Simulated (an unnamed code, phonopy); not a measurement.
# ZnS: zero-point energy against volume, fitted and tested on a withheld row

The database entry behind the starting cell differs from later determinations by our own check (about 0.1 % short), so it need not match the best structure at ambient conditions.

System: ZnS, 1 Zn and 1 S in the cell, space group F-43m. From the study “ZnS (F-43m): phonons against volume”.

Method: DFT LDA, scalar-relativistic, plane waves, PAW; PAW set soft_1 (unnamed code). Settings shared by all rows: cutoff 420 eV.

Results; the value marked ? is withheld:

```csv
volume (Å³/atom),zero-point energy (meV/atom)
18.018,42.816
18.296,?
18.575,41.229
18.854,40.458
19.132,39.702
19.504,38.716
```

**Question.** Fit the rows given and predict the zero-point energy at volume = 18.296 Å³/atom.

**Law.** The zero-point energy is half the sum of ħω, so with a mean Grüneisen parameter its logarithm is a straight line in u = ln(V/18.854). In symbols, ln E_zp = c0 + c1 u, with zero-point energy in meV/atom.

**Fit.** Least squares on 5 rows: the means are -0.0023464 for u and 3.7028 for ln E_zp; the sums about the means are Sxx = 0.00361478 and Sxy = -0.00458597. So c1 = Sxy/Sxx = -1.26867 and c0 = 3.7028 − c1 × (-0.0023464) = 3.69982.

```csv
volume (Å³/atom),u,ln E_zp,computed,fit,computed − fit
18.018,-0.045354,3.7569,42.816,42.8352,-0.0192
18.575,-0.014909,3.7191,41.229,41.2122,0.0168
18.854,0,3.7003,40.458,40.4400,0.0180
19.132,0.014637,3.6814,39.702,39.6960,0.0060
19.504,0.033894,3.6563,38.716,38.7379,-0.0219
```

The slope gives a mean γ = −c1 = 1.27, weighted by frequency.

**Prediction.** At volume = 18.296 Å³/atom, u = -0.030043, the fit gives ln E_zp = 3.7379, so the law predicts 42.0111 meV/atom. The computed value is 42.015 meV/atom, 0.0039 above the prediction (under 0.1 % of it). The row lies between fitted rows, so this is an interpolation.

Measured cost of this study's runs, whether or not they are used above (unnamed code, LDA, ZnS, 2 atoms, cutoff 420 eV), all on 8 threads of Arm Neoverse V1, shared host:

| run | k-mesh | q-mesh | runs | wall time |
| --- | --- | --- | --- | --- |
| SCF | 6×6×6 | – | 1 | 0.92 s |
| cell relaxation | 10×10×10 | – | 1 | 3 s |
| cell relaxation | 12×12×12 | – | 1 | 2.4 s |
| DFPT phonons | 12×12×12 | 4×4×4 | 6 | 2 min each |
| SCF | 12×12×12 | – | 5 | 0.81 to 0.84 s each |

[Logs are printed without paths, hosts, clocks, repeated set-up lines and the standing remarks that a program may print on its own settings, such as how far it seeks lower states.]

[Hosts, paths, dates, database ids (printed as entryN), source tags and the programs' standing remarks are cut or masked in the printed files.]

[A step with changed settings may run another functional than the one named; its input shows which.]
